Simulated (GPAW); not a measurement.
Two runs on WO3 (P4/nmm).

The database entry behind the starting cell lists a temperature of 1200 K, so it need not match the best structure at ambient conditions.

Symmetry: P4/nmm, No. 129, tetragonal system. The conventional cell has a = 5.303 Å, b = 5.303 Å, c = 3.935 Å, α = 90.00°, β = 90.00°, γ = 90.00°. Nearest to W lie 6 O at 1.73 to 2.21 Å. O has 2 W at 1.89 Å nearest. Nearest to O lie 2 W at 1.73 to 2.21 Å. Farther neighbours and most contacts between anions are not listed.

```xyz
8
Lattice="5.3031 0.0000 0.0000 0.0000 5.3031 0.0000 0.0000 0.0000 3.9348" Properties=species:S:1:pos:R:3 pbc="T T T"
W     2.6516    0.0000    3.6735
W     0.0000    2.6516    0.2613
O     1.3258    3.9773    0.0000
O     3.9773    3.9773    0.0000
O     3.9773    1.3258    0.0000
O     1.3258    1.3258    0.0000
O     2.6516    0.0000    1.9438
O     0.0000    2.6516    1.9910
```

The cell and positions come from the Crystallography Open Database and are kept as given unless a step says otherwise. Spin-orbit coupling is left out unless a run names it.

The first (GPAW, G0W0 on LDA, PAW, 2×2×4 mesh, 173 bands, screening to 78 eV, Godby-Needs plasmon pole) moved the gap on the mesh from 0.48 eV to 1.82 eV.

What gap does the second give (GPAW, one-shot PBE0 on LDA, PAW, 2×2×4 mesh, static)?

3.31 eV, that is +1.49 eV from the first. A hybrid holds a fixed share of exchange, and no screening is computed.

The 2×2×4 mesh is coarse for this cell, which bears on the long-range parts of exchange and screening.

Wall times in the study that this comes from, which may hold more runs than are used here (GPAW, WO3, 8 atoms, cutoff 600 eV), all on 4 MPI ranks of Arm Neoverse V2, shared host:

| run | level | k-mesh | bands | screening cutoff | frequencies | wall time |
| --- | --- | --- | --- | --- | --- | --- |
| SCF | LDA | 4×4×6 | – | – | – | 35 s |
| states at fixed density | LDA | 2×2×4 | 382 | – | – | 2 min |
| G0W0 | LDA | 2×2×4 | 173 | 78 eV | plasmon pole | 51 s |
| hybrid levels | PBE0 on LDA | 2×2×4 | – | – | – | 3.2 s |

Each time is that of one step. Some steps read the files of earlier runs, which need not all be listed here.

[Paths, hosts, dates, memory and timing lines, banners, echoed tables and standing remarks are left out of the program output.]

[Logs are printed without paths, hosts, clocks, repeated set-up lines and the standing remarks that a program may print on its own settings, such as how far it seeks lower states.]

[Runs of the session that timed out or met a known fault of the program may be left out.]

[Hosts, paths, dates, database ids (printed as entryN), source tags and the programs' standing remarks are cut or masked in the printed files.]
